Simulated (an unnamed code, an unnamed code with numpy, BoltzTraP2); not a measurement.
## CuI (Marshite): Seebeck coefficient, 300 K against p-type doping, fitted and tested on a withheld row

The database entry behind the starting cell differs from later determinations by our own check (about 0.15 % long (mineral sample)), so it need not match the best structure at ambient conditions.

System: CuI (Marshite), 1 Cu and 1 I in the cell, space group F-43m. Cell as run: a = 4.287, b = 4.287, c = 4.287 Å, angles 60.0, 60.0, 60.0°, 2 atoms. From the study “Band extrema and thermoelectric coefficients of CuI (Marshite)”.

Method: DFT LDA, scalar-relativistic, plane waves, PAW (unnamed code). Settings shared by all rows: cutoff 420 eV, Gaussian occupations. The valence top is 3-fold degenerate, so holes have several branches whose masses depend on direction. Spin–orbit coupling, left out here, would split a branch off, which lowers the hole density of states and the p-type Seebeck coefficient. Semilocal functionals usually give gaps that are too small, and light masses that are too light along with them. Spin–orbit coupling is left out, which can shift and split bands of the heavier elements. The cell is held at the given size, where this functional leaves a pressure of -4.4 GPa; gaps, masses and elastic constants belong to that cell.

Boltzmann transport in rigid bands with a constant relaxation time, without phonon drag. Mean of the diagonal.

The table, with one value held back:

| p-type doping (cm⁻³) | Seebeck coefficient, 300 K (μV/K) |
| --- | --- |
| 1.000e17 | 800.9 |
| 1.000e18 | 602.5 |
| 3.000e18 | 508.0 |
| 1.000e19 | 404.8 |
| 3.000e19 | ? |
| 1.000e20 | 212.8 |
| 3.000e20 | 130.1 |
| 1.000e21 | 64.9 |

Q: What Seebeck coefficient, 300 K should the row at p-type doping = 3.000e19 cm⁻³ hold? Fit a suitable law to the other rows.

**Law.** For a non-degenerate semiconductor the Seebeck coefficient moves by (k/e) ln 10 = 198 μV/K for each decade of carriers, a straight line in log10 n. Only rows with |S| over 200 μV/K (a picked bound, near the onset of degeneracy) and past any maximum of |S| are used. In symbols, S = c0 + c1 log10 n, with Seebeck coefficient, 300 K in μV/K.

**Fit.** Least squares on 5 rows: the means are 18.4954 for log10 n and 505.8 for the value; the sums about the means are Sxx = 5.00042 and Sxy = -981.051. So c1 = Sxy/Sxx = -196.194 and c0 = 505.8 − c1 × 18.4954 = 4134.48.

| p-type doping (cm⁻³) | log10 n | computed | fit | computed − fit |
| --- | --- | --- | --- | --- |
| 1.000e17 | 17 | 800.9 | 799.18 | 1.72 |
| 1.000e18 | 18 | 602.5 | 602.99 | -0.49 |
| 3.000e18 | 18.477 | 508.0 | 509.40 | -1.40 |
| 1.000e19 | 19 | 404.8 | 406.79 | -1.99 |
| 1.000e20 | 20 | 212.8 | 210.60 | 2.20 |

The slope is -196 μV/K a decade, 99 % of the non-degenerate 198.

**Prediction.** At p-type doping = 3.000e19 cm⁻³, log10 n = 19.477, so the law predicts 313.21 μV/K. The computed value is 311.7 μV/K, 1.51 below the prediction (0.5 % of it). The row lies between fitted rows, so this is an interpolation. The miss is about equal to the rms residual of the fit, 1.67.

Wall times in the study that this comes from, which may hold more runs than are used here (unnamed code, CuI, 2 atoms, cutoff 420 eV), all on 4 threads of Arm Neoverse V2, shared host:

| run | level | k-mesh | dense mesh | wall time |
| --- | --- | --- | --- | --- |
| SCF | LDA, spin-polarised | 6×6×6 | – | 2.5 s |
| SCF | LDA | 8×8×8 | – | 1.2 s |
| SCF, dense-mesh levels and bands, from a saved state | LDA | 8×8×8 | 18×18×18 | 6.9 s |
| SCF and states at listed k-points, from a saved state | LDA | 8×8×8 | – | 3.7 s |

[Hosts, paths, dates, database ids (printed as entryN), source tags and the programs' standing remarks are cut or masked in the printed files.]
